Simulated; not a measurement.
**CaH2S2 (model structure): what the settings do to the optical spectrum**

How far do the settings move the optical read-outs of CaH2S2 (model structure)? The structure is a model built here, which may or may not match a known phase.

Calculated with an electronic-structure code; DFT, PBE, plane-wave PAW, default files, scalar-relativistic, independent-particle optical response without local fields.

## 1. The structure

The cell holds 5 atoms: 1 Ca, 2 S and 2 H. Cell: a = 4.603 Å, b = 4.603 Å, c = 30.666 Å, α = 90.0°, β = 90.0°, γ = 60.0°. All O replaced by S in a single layer of CaH2O2. Vacuum lies along c. The height across the vacuum is the one that the program set for its solve, not the one typed.

## 2. Relaxation

Spectra hang on bond lengths, so the cell is first brought to its minimum.

This step: DFT, PBE, plane-wave PAW, default files, scalar-relativistic, relaxation.

Input file input.yaml:

```yaml
crystal:
  lattice:
    - [4.60322606, 0.0, 0.0]
    - [2.30161303, 3.98651071, 0.0]
    - [0.0, 0.0, 18.88545421]
  atoms:
    - { symbol: Ca, position: [0.66666667, 0.66666667, 0.53845153] }
    - { symbol: S, position: [0.0, 0.0, 0.47063295] }
    - { symbol: S, position: [0.33333333, 0.33333333, 0.59088769] }
    - { symbol: H, position: [0.0, 0.0, 0.40911231] }
    - { symbol: H, position: [0.33333333, 0.33333333, 0.52889497] }
  periodic: [true, true, false]
kpoints:
  mp_grid: { grid: [7, 7, 1] }
scf:
  occupations: { method: fermi_dirac, width: 0.05 }
hamiltonian:
  xc: pbe
  pseudopotentials: { kind: paw }
output:
  forces: true
  stress: true
relax:
  f_tol: 0.02
  max_steps: 50
  cell: {}
```

Command:

```
$ dft run input.yaml --threads 4 --pin off --max-ram 8192MiB --backend cpu --events-out ev --progress --plain --runs-dir out
```

Numbers of over 12 decimals in the logs are rounded to 6 here.

Log:

```text
[...]
cell:  # Å, volume = 537.4433 Å³
    - [4.498562, -7.746692391427558e-18, 0]
    - [2.249281, 3.895869, 0]
    - [0, 0, 30.665821]
  atoms:
    - { symbol: Ca, position: [0.666667, 0.666667, 0.332405] }
    - { symbol: S, position: [2.1867795974774276e-17, -2.590520391481349e-17, 0.287654] }
    - { symbol: S, position: [0.333333, 0.333333, 0.371929] }
    - { symbol: H, position: [1.8843051773410056e-17, -2.5905203914813463e-17, 0.243632] }
    - { symbol: H, position: [0.333333, 0.333333, 0.327386] }
[key lines of the parts left out:]
SCF converged after 6 iterations
Free energy (F): -3656.953501 eV
Fermi energy:    -3.745806 eV
P = ½ c Tr σ = -0.0176 N/m
```

Wall time 22 s (4 threads of AMD EPYC 7R43, shared host); peak memory 0.78 GiB; 77 s of CPU time.

With the open boundary the program solves in a cell lengthened to 30.7 Å along the normal; volumes below are of that cell.

The steps of the relaxation:

| step | energy less that of the first step (eV) | largest force component (eV/Å) | volume (Å³) |
| --- | --- | --- | --- |
| 1 | 0.0000 | 7.8695 | 562.74 |
| 2 | -1.0095 | 3.1079 | 560.95 |
| 3 | -1.2495 | 0.8584 | 559.03 |
| 4 | -1.2812 | 0.2968 | 548.09 |
| 5 | -1.2910 | 0.0589 | 546.65 |
| 6 | -1.2931 | 0.0372 | 543.00 |
| 7 | -1.2943 | 0.0532 | 538.75 |
| 8 | -1.2946 | 0.0088 | 537.44 |
| 9* | -1.2934 | 0.0086 | 537.44 |

Relaxation steps marked * repeat the geometry before them on a plane-wave basis chosen anew for their cell, so energy and pressure can jump there.

Forces are held to the 6 operations that the run works with; a distortion that breaks them can't arise in this run.

| cell as run | before | after | change |
| --- | --- | --- | --- |
| a (Å) | 4.603 | 4.499 | -2.3 % |
| b (Å) | 4.603 | 4.499 | -2.3 % |

The atoms that moved most (Å, along periodic axes as changes of fractional coordinates times the final cell, across vacuum about the mean position):

| atom | dx | dy | dz | length |
| --- | --- | --- | --- | --- |
| H4 | 0.000 | 0.000 | -0.255 | 0.255 |
| S3 | 0.000 | 0.000 | 0.246 | 0.246 |
| S2 | 0.000 | 0.000 | -0.067 | 0.067 |
| H5 | 0.000 | 0.000 | 0.051 | 0.051 |
| Ca1 | 0.000 | 0.000 | 0.025 | 0.025 |

Final coordinates:

```cif
data_structure
_symmetry_space_group_name_H-M 'P 1'
_symmetry_Int_Tables_number 1
_cell_length_a 4.4986
_cell_length_b 4.4986
_cell_length_c 30.6658
_cell_angle_alpha 90.000
_cell_angle_beta 90.000
_cell_angle_gamma 60.000
_cell_volume 537.44
loop_
_atom_site_label
_atom_site_type_symbol
_atom_site_fract_x
_atom_site_fract_y
_atom_site_fract_z
_atom_site_occupancy
Ca1 Ca 0.66667 0.66667 0.33241 1
S2 S 0.00000 0.00000 0.28765 1
S3 S 0.33333 0.33333 0.37193 1
H4 H 0.00000 0.00000 0.24363 1
H5 H 0.33333 0.33333 0.32739 1
```

The relaxation ends with a largest force component of 0.0086 eV/Å.

## 3. Spectrum

The spectrum is a sum over vertical transitions between filled and empty bands at the fixed density, so many empty bands are needed.

This step: DFT, PBE, plane-wave PAW, default files, scalar-relativistic, independent-particle optical response without local fields.

Input file input.yaml:

```yaml
crystal:
  lattice:
    - [4.4985620586, 0.0, 0.0]
    - [2.2492810293, 3.8958690233, 0.0]
    - [0.0, 0.0, 30.665821231]
  atoms:
    - { symbol: Ca, position: [0.6666666667, 0.6666666667, 0.3324054788] }
    - { symbol: S, position: [0.0, 0.0, 0.2876540119] }
    - { symbol: S, position: [0.3333333333, 0.3333333333, 0.3719294604] }
    - { symbol: H, position: [0.0, 0.0, 0.2436322351] }
    - { symbol: H, position: [0.3333333333, 0.3333333333, 0.3273858609] }
  periodic: [true, true, false]
kpoints:
  mp_grid: { grid: [7, 7, 1] }
scf:
  occupations: { method: fixed }
hamiltonian:
  xc: pbe
  pseudopotentials: { kind: paw }
output:
  optics:
    e_range: [0, 20]
    de: 0.05
    sigma: 0.1
    nscf_kmesh: { grid: [9, 9, 1] }
    bands: { spectra_wanted_up_to: 20 }
```

Log:

```text
[...]
Crystal: 5 atoms, lattice volume = 555.019 Å³
Basis set: ecut = 420 eV, 10839 PW (Γ)
Bands: 17, of which v1, the nominal top of the filled ones, is band 12 counted from 1 (11 counted from 0)
[...]
k-points: 8 of 49 (time reversal used)
[...]
SCF 1 converged in 10 iterations: F = -3656.953607 eV  dr2 = 4.29e-12
[...]
SCF converged after 10 iterations
Free energy (F): -3656.953607 eV
[...]
Fermi energy:    -5.703179 eV
[...]
(head of the table of spectra)
# eps_inf(xx yy zz) = 1.521844 1.521844 1.468719
# eps_inf_bands = all
# eps_inf_summed_bands(xx yy zz) = 1.519895 1.519895 1.467196
# eps_inf_completed(xx yy zz) = 1.521844 1.521844 1.468719
# k_sum = mesh_cells
# eps2_relative_error = 0.0009
# eps_inf_relative_error = 0.0049
# f_sum_n_eff(xx yy zz) = 18.728679 18.728679 19.156956 of n_electrons = 24.000000
# f_sum_n_eff_momentum_only(xx yy zz) = 21.697716 21.697716 22.253692
# n_bands = 156
# n_bands_set_by = photon_energy
# valid_up_to_ev = 27.504294
# evaluated_top_ev = 68.950000
# all_electron_strengths = true
# band_completion = completed
# lanczos_steps = 3
# wanted_up_to_ev = 20.000000
# change_inside_cells = 0.0000 (estimated)
```

Elapsed: 94 s, on 4 threads; peak memory 2.1 GiB.

Numbers from this step:

```
static polarisability along x                         : 1.315 Å
onset (0.5 % absorbance, or the direct gap if higher) : 3.920 eV
strongest absorbance peak                             : 6.573 eV
peak absorbance                                       : 13.97 %
least direct gap on the mesh                          : 3.920 eV
bands summed                                          : 156
spectra valid up to                                   : 27.50 eV
program's estimate of the k-sum error in Im epsilon   : 0.09 %
electrons in the f-sum                                : 18.73
```

The absorbance of the free sheet, E ∥ x or y has structure finer than the step of the table below, so its rows give means over 1 eV, whole bins alone (the curve runs from 0 to 20 eV). Peaks (eV: height): 4.3: 3.30, 5.1: 13.5, 5.8: 7.34, 6.5: 13.9, 7.5: 8.67, 8.8: 8.38, 13.1: 9.28.

Table of absorbance of the free sheet, E ∥ x or y by photon energy; means over each step:

| photon energy (eV) | absorbance of the free sheet, E ∥ x or y (%) |
| --- | --- |
| 3 | 0 |
| 4 | 1.59 |
| 5 | 6.56 |
| 6 | 6.59 |
| 7 | 10.4 |
| 8 | 5.56 |
| 9 | 7.27 |
| 10 | 6.05 |
| 11 | 5.08 |
| 12 | 5.56 |
| 13 | 6.72 |
| 14 | 4.68 |
| 15 | 3.24 |
| 16 | 2.33 |
| 17 | 2.17 |
| 18 | 1.51 |
| 19 | 1.04 |

## 4. Spin-orbit coupling

Spin-orbit coupling splits p, d and f bands, most on heavy atoms, and doubles the states to solve for.

This step: DFT, PBE, plane-wave PAW, default files, with spin-orbit coupling, independent-particle optical response without local fields.

Edit input.yaml of step 3 so:

```diff
@@ -18,3 +18,6 @@
   xc: pbe
-  pseudopotentials: { kind: paw }
+  pseudopotentials: { kind: paw_fr }
+magnetization:
+  noncollinear: true
+  spin_orbit: true
 output:
```

Log:

```text
[...]
Crystal: 5 atoms, lattice volume = 555.019 Å³
Basis set: ecut = 420 eV, 10839 PW (Γ)
Bands: 34, of which v1, the nominal top of the filled ones, is band 24 counted from 1 (23 counted from 0)
[...]
k-points: 8 of 49 (time reversal used)
[...]
SCF 1 converged in 13 iterations: F = -3657.002448 eV  dr2 = 5.58e-13
[...]
SCF converged after 13 iterations
Magnetization: |M| = 0.0000 μB,  M = (+0.0000, +0.0000, +0.0000) μB
[...]
Free energy (F): -3657.002448 eV
[...]
Fermi energy:    -5.673280 eV
[...]
(head of the table of spectra)
# eps_inf(xx yy zz) = 1.521856 1.521856 1.468727
# eps_inf_bands = all
# eps_inf_summed_bands(xx yy zz) = 1.519904 1.519904 1.467202
# eps_inf_completed(xx yy zz) = 1.521856 1.521856 1.468727
# k_sum = mesh_cells
# eps2_relative_error = 0.0009
# eps_inf_relative_error = 0.0049
# f_sum_n_eff(xx yy zz) = 18.726390 18.726390 19.155182 of n_electrons = 24.000000
# f_sum_n_eff_momentum_only(xx yy zz) = 21.694566 21.694566 22.251919
# n_bands = 311
# n_bands_set_by = photon_energy
# valid_up_to_ev = 27.495122
# evaluated_top_ev = 68.950000
# all_electron_strengths = true
# band_completion = completed
# lanczos_steps = 3
# wanted_up_to_ev = 20.000000
# change_inside_cells = 0.0000 (estimated)
```

Run time: 12 min. Hardware: 4 threads; peak memory 6.6 GiB; 44 min of CPU time.

Numbers from this step:

- onset (0.5 % absorbance, or the direct gap if higher): 3.890 eV
- strongest absorbance peak: 6.572 eV
- peak absorbance: 13.99 %
- least direct gap on the mesh: 3.890 eV
- bands summed: 311

The absorbance of the free sheet has structure finer than the step of the table below, so its rows give means over 1 eV, whole bins alone (the curve runs from 0 to 20 eV). Peaks (eV: height): base run 4.3: 3.30, 5.1: 13.5, 5.8: 7.34, 6.5: 13.9, 7.5: 8.67, 8.8: 8.38, 13.1: 9.28; spin-orbit coupling 4.3: 3.30, 5.1: 13.4, 5.8: 7.25, 6.5: 13.9, 8.8: 8.35, 13.1: 9.28.

The runs together. Table of absorbance of the free sheet by photon energy; means over each step:

| photon energy (eV) | base run (%) | spin-orbit coupling (%) |
| --- | --- | --- |
| 3 | 0 | 0 |
| 4 | 1.59 | 1.59 |
| 5 | 6.56 | 6.57 |
| 6 | 6.59 | 6.59 |
| 7 | 10.4 | 10.4 |
| 8 | 5.56 | 5.56 |
| 9 | 7.27 | 7.27 |
| 10 | 6.05 | 6.04 |
| 11 | 5.08 | 5.08 |
| 12 | 5.56 | 5.56 |
| 13 | 6.72 | 6.71 |
| 14 | 4.68 | 4.68 |
| 15 | 3.24 | 3.24 |
| 16 | 2.33 | 2.33 |
| 17 | 2.17 | 2.17 |
| 18 | 1.51 | 1.51 |
| 19 | 1.04 | 1.04 |

The static polarisability stays at 1.32 Å, the least direct gap goes from 3.92 to 3.89 eV, the onset goes from 3.92 to 3.89 eV and the strongest peak stays at 6.57 eV, at 8.0 times the base run's time.

## 5. Settings drawn wide

A setting or two is moved away from the usual value to see whether the spectrum cares.

This step: DFT, PBE, plane-wave PAW, default files, scalar-relativistic, independent-particle optical response without local fields.

Edit input.yaml of step 4 so:

```diff
@@ -16,8 +16,6 @@
   occupations: { method: fixed }
+  mixing: { preconditioner: resta }
 hamiltonian:
   xc: pbe
-  pseudopotentials: { kind: paw_fr }
-magnetization:
-  noncollinear: true
-  spin_orbit: true
+  pseudopotentials: { kind: paw }
 output:
```

Log:

```text
[...]
Crystal: 5 atoms, lattice volume = 555.019 Å³
Basis set: ecut = 420 eV, 10839 PW (Γ)
Bands: 17, of which v1, the nominal top of the filled ones, is band 12 counted from 1 (11 counted from 0)
[...]
k-points: 8 of 49 (time reversal used)
[...]
SCF 1 converged in 10 iterations: F = -3656.953607 eV  dr2 = 4.29e-12
[...]
SCF converged after 10 iterations
Free energy (F): -3656.953607 eV
[...]
Fermi energy:    -5.703179 eV
[...]
(head of the table of spectra)
# eps_inf(xx yy zz) = 1.521844 1.521844 1.468719
# eps_inf_bands = all
# eps_inf_summed_bands(xx yy zz) = 1.519895 1.519895 1.467196
# eps_inf_completed(xx yy zz) = 1.521844 1.521844 1.468719
# k_sum = mesh_cells
# eps2_relative_error = 0.0009
# eps_inf_relative_error = 0.0049
# f_sum_n_eff(xx yy zz) = 18.728679 18.728679 19.156956 of n_electrons = 24.000000
# f_sum_n_eff_momentum_only(xx yy zz) = 21.697716 21.697716 22.253692
# n_bands = 156
# n_bands_set_by = photon_energy
# valid_up_to_ev = 27.504294
# evaluated_top_ev = 68.950000
# all_electron_strengths = true
# band_completion = completed
# lanczos_steps = 3
# wanted_up_to_ev = 20.000000
# change_inside_cells = 0.0000 (estimated)
```

It took 94 s on 4 threads; peak memory 2.1 GiB; 5.9 min of CPU time.

Read-outs, printed or worked out from the files:

* onset (0.5 % absorbance, or the direct gap if higher): 3.920 eV
* strongest absorbance peak: 6.573 eV
* peak absorbance: 13.97 %
* least direct gap on the mesh: 3.920 eV
* bands summed: 156

The absorbance of the free sheet has structure finer than the step of the table below, so its rows give means over 0.5 eV, whole bins alone (the curve runs from 0 to 20 eV). Peaks (eV: height): base run 4.30: 3.30, 5.10: 13.5, 5.85: 7.34, 6.55: 13.9, 7.50: 8.67, 8.75: 8.38, 13.05: 9.28; settings drawn wide 4.30: 3.30, 5.10: 13.5, 5.85: 7.34, 6.55: 13.9, 7.50: 8.67, 8.75: 8.38, 13.05: 9.28.

The runs together. Table of absorbance of the free sheet by photon energy; means over each step:

| photon energy (eV) | base run (%) | settings drawn wide (%) |
| --- | --- | --- |
| 3.5 | 8.5e-4 | 8.5e-4 |
| 4.0 | 1.60 | 1.60 |
| 4.5 | 2.60 | 2.60 |
| 5.0 | 8.44 | 8.44 |
| 5.5 | 6.46 | 6.46 |
| 6.0 | 5.75 | 5.75 |
| 6.5 | 11.3 | 11.3 |
| 7.0 | 10.2 | 10.2 |
| 7.5 | 7.32 | 7.32 |
| 8.0 | 5.14 | 5.14 |
| 8.5 | 6.05 | 6.05 |
| 9.0 | 7.49 | 7.49 |
| 9.5 | 6.84 | 6.84 |
| 10.0 | 5.93 | 5.93 |
| 10.5 | 5.62 | 5.62 |
| 11.0 | 5.04 | 5.04 |
| 11.5 | 5.03 | 5.03 |
| 12.0 | 5.80 | 5.80 |
| 12.5 | 5.58 | 5.58 |
| 13.0 | 7.69 | 7.69 |
| 13.5 | 5.40 | 5.40 |
| 14.0 | 4.56 | 4.56 |
| 14.5 | 3.76 | 3.76 |
| 15.0 | 3.31 | 3.31 |
| 15.5 | 2.73 | 2.73 |
| 16.0 | 2.42 | 2.42 |
| 16.5 | 2.18 | 2.18 |
| 17.0 | 2.15 | 2.15 |
| 17.5 | 1.93 | 1.93 |
| 18.0 | 1.53 | 1.53 |
| 18.5 | 1.20 | 1.20 |
| 19.0 | 1.05 | 1.05 |
| 19.5 | 0.903 | 0.903 |

The static polarisability stays at 1.32 Å, the least direct gap stays at 3.92 eV, the onset stays at 3.92 eV and the strongest peak stays at 6.57 eV, at about the same cost.

## 6. The ladder

Times are for 4 threads of AMD EPYC 7R43, shared host. The runs compared:

| no. | run | onset (0.5 % absorbance, or the direct gap if higher) (eV) | strongest absorbance peak (eV) | static polarisability along x (Å) | time | memory (GiB) |
| --- | --- | --- | --- | --- | --- | --- |
| 1 | spectrum | 3.920 | 6.573 | 1.315 | 94 s | 2.1 |
| 2 | spin-orbit coupling | 3.890 | 6.572 | 1.315 | 12 min | 6.6 |
| 3 | settings drawn wide | 3.920 | 6.573 | 1.315 | 94 s | 2.1 |

## 7. Summary of results

| Property | Result |
| --- | --- |
| static polarisability along x | 1.32 Å |
| onset (0.5 % absorbance, or the direct gap if higher) | 3.92 eV |
| strongest absorbance peak | 6.57 eV |
| peak absorbance | 14.0 % |

**Reading.** The static polarisability changes by under 1 % in “spin-orbit coupling” and “settings drawn wide”. Lines 0.1 eV wide carry a tail of absorption under the direct gap, past the threshold already at 3.88 eV. Excitons and phonon-assisted transitions are missing, and so are local fields; PBE gaps are as a rule too small, which pulls the onset down and the polarisability up. In the base run ε includes the program's bounded estimate of what the bands above those summed add. In the base run the cell is 31.7 Å high, and the in-plane polarisability is (ε − 1) times that height over 4π; a run in another cell uses its own height.

[Logs are printed without paths, hosts, clocks, repeated set-up lines and the standing remarks that a program may print on its own settings, such as how far it seeks lower states.]

[Hosts, paths, dates, database ids (printed as entryN), source tags and the programs' standing remarks are cut or masked in the printed files.]
